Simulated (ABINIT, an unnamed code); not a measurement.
Planning a run of ABINIT 10.8.3.22 (patched build) on CaO (Fm-3m). The input:

```
acell 3*1.0 Angstrom
rprim 
  -0.000000000000 2.403555696000 2.403555696000
  2.403555696000 -0.000000000000 2.403555696000
  2.403555696000 2.403555696000 -0.000000000000
ntypat 2
znucl 20 8
natom 2
typat 1 2
xred 
  0.000000000000 0.000000000000 0.000000000000
  0.500000000000 0.500000000000 0.500000000000
pp_dirpath "pseudos"
pseudos "Ca.upf, O.upf"
ecut 36
ngkpt 6 6 6
nshiftk 1
shiftk 0 0 0
kptopt 1
chksymbreak 0
iscf -2
irdden 1
istwfk *1
nband 45
nbdbuf 4
tolwfr 1e-09
nstep 60
prtvol 0
indata_prefix "in"
outdata_prefix "out"
tmpdata_prefix "tmp"
```

```sh
abinit run.abi > log
```

Q: Estimate wall time and host memory on 1 MPI rank of Arm Neoverse V1, shared host.

It took 26 s; on shared hardware allow 13 s to 51 s. Peak host memory was 0.08 GiB.

[Paths, hosts, dates, memory and timing lines, banners, echoed tables and standing remarks are left out of the program output.]

[Logs are printed without paths, hosts, clocks, repeated set-up lines and the standing remarks that a program may print on its own settings, such as how far it seeks lower states.]

[Runs of the session that timed out or met a known fault of the program may be left out.]

[Hosts, paths, dates, database ids (printed as entryN), source tags and the programs' standing remarks are cut or masked in the printed files.]

[G0W0 gaps are taken among the corrected bands and points alone; a level outside them can change the order at an edge.]

[Where the unnamed code stands beside ABINIT at settings called matched, ABINIT's density can come from a denser mesh and the files from another edition; pairs whose starting gaps differed by over 0.03 eV were left out, so agreement reads better than it is.]
